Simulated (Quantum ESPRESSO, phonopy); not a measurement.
## Mo: B_T against temperature, fitted and tested on a withheld row

System: Mo, 1 Mo in the cell, space group Im-3m. Cell as run: a = 2.708, b = 2.708, c = 2.708 Å, angles 109.5, 109.5, 109.5°, 1 atoms. From the study “Mo (Im-3m): phonons against volume”.

Method: DFT PBEsol, scalar-relativistic, plane waves, GBRV ultrasoft pseudopotentials (Quantum ESPRESSO 7.5). Settings shared by all rows: cutoff 40 Ry. The q-mesh is coarse, and the expansion can converge slowly with it.

Phonopy-qha, vinet fit of F(V) at each temperature; no electronic free energy.

Computed values, one withheld:

```csv
temperature (K),B_T (GPa)
100,274.79
150,273.42
200,271.92
250,270.35
300,268.75
350,267.13
400,265.48
450,263.81
500,262.13
550,260.43
600,258.72
650,256.99
700,255.25
750,253.49
800,251.72
850,249.93
900,248.12
950,246.31
1000,244.47
1050,242.62
1100,240.76
1150,238.88
1200,236.98
1250,?
```

Q: Fit the rows given and predict the B_T at temperature = 1250 K.

**Law.** Once most modes are excited, both the growth of the volume and the vibrations' own part of the curvature go almost in proportion to T, so B_T is close to a straight line. Only rows from 300 K up are used. In symbols, B_T = c0 + c1 τ, τ = T/100 K, with B_T in GPa.

**Fit.** Least squares on 19 rows: the means are 7.5 for τ and 253.262 for the value; the sums about the means are Sxx = 142.5 and Sxy = -503.17. So c1 = Sxy/Sxx = -3.531 and c0 = 253.262 − c1 × 7.5 = 279.744.

| temperature (K) | τ | computed | fit | computed − fit |
| --- | --- | --- | --- | --- |
| 300 | 3 | 268.75 | 269.151 | -0.401 |
| 350 | 3.5 | 267.13 | 267.386 | -0.256 |
| 400 | 4 | 265.48 | 265.620 | -0.140 |
| 450 | 4.5 | 263.81 | 263.855 | -0.045 |
| 500 | 5 | 262.13 | 262.089 | 0.041 |
| 550 | 5.5 | 260.43 | 260.324 | 0.106 |
| 600 | 6 | 258.72 | 258.558 | 0.162 |
| 650 | 6.5 | 256.99 | 256.793 | 0.197 |
| 700 | 7 | 255.25 | 255.027 | 0.223 |
| 750 | 7.5 | 253.49 | 253.262 | 0.228 |
| 800 | 8 | 251.72 | 251.496 | 0.224 |
| 850 | 8.5 | 249.93 | 249.731 | 0.199 |
| 900 | 9 | 248.12 | 247.965 | 0.155 |
| 950 | 9.5 | 246.31 | 246.200 | 0.110 |
| 1000 | 10 | 244.47 | 244.434 | 0.036 |
| 1050 | 10.5 | 242.62 | 242.669 | -0.049 |
| 1100 | 11 | 240.76 | 240.903 | -0.143 |
| 1150 | 11.5 | 238.88 | 239.138 | -0.258 |
| 1200 | 12 | 236.98 | 237.372 | -0.392 |

The modulus falls by 3.53 GPa for each 100 K, 1.3 % of its value at 300 K.

**Prediction.** At temperature = 1250 K, τ = 12.5, so the law predicts 235.607 GPa. The computed value is 235.07 GPa, 0.537 below the prediction (0.2 % of it). The row lies beyond the fitted rows, so this is an extrapolation. The miss is 2.6 times the rms residual of the fit, 0.205.

Measured cost of this study's runs, whether or not they are used above (Quantum ESPRESSO's pw.x, PBEsol, Mo, cutoff 40 Ry), all on 8 MPI ranks of Arm Neoverse V1, shared host:

| run | atoms | k-mesh | supercell | runs | wall time |
| --- | --- | --- | --- | --- | --- |
| SCF | 1 | 8×8×8 | – | 1 | 1.2 s |
| cell relaxation | 1 | 16×16×16 | – | 1 | 10 s |
| SCF | 1 | 16×16×16 | – | 6 | 3 to 3.4 s each |
| SCF | 8 in the unit cell | 7×7×7 | 2×2×2 | 6 | 65 to 74 s each |

[Logs are printed without paths, hosts, clocks, repeated set-up lines and the standing remarks that a program may print on its own settings, such as how far it seeks lower states.]

[Hosts, paths, dates, database ids (printed as entryN), source tags and the programs' standing remarks are cut or masked in the printed files.]

[A step with changed settings may run another functional than the one named; its input shows which.]

[Pressures of single members of a volume series are the stress at the run's cutoff; with an incomplete basis they can lie off −dE/dV of the same runs, and they are not shown converged.]
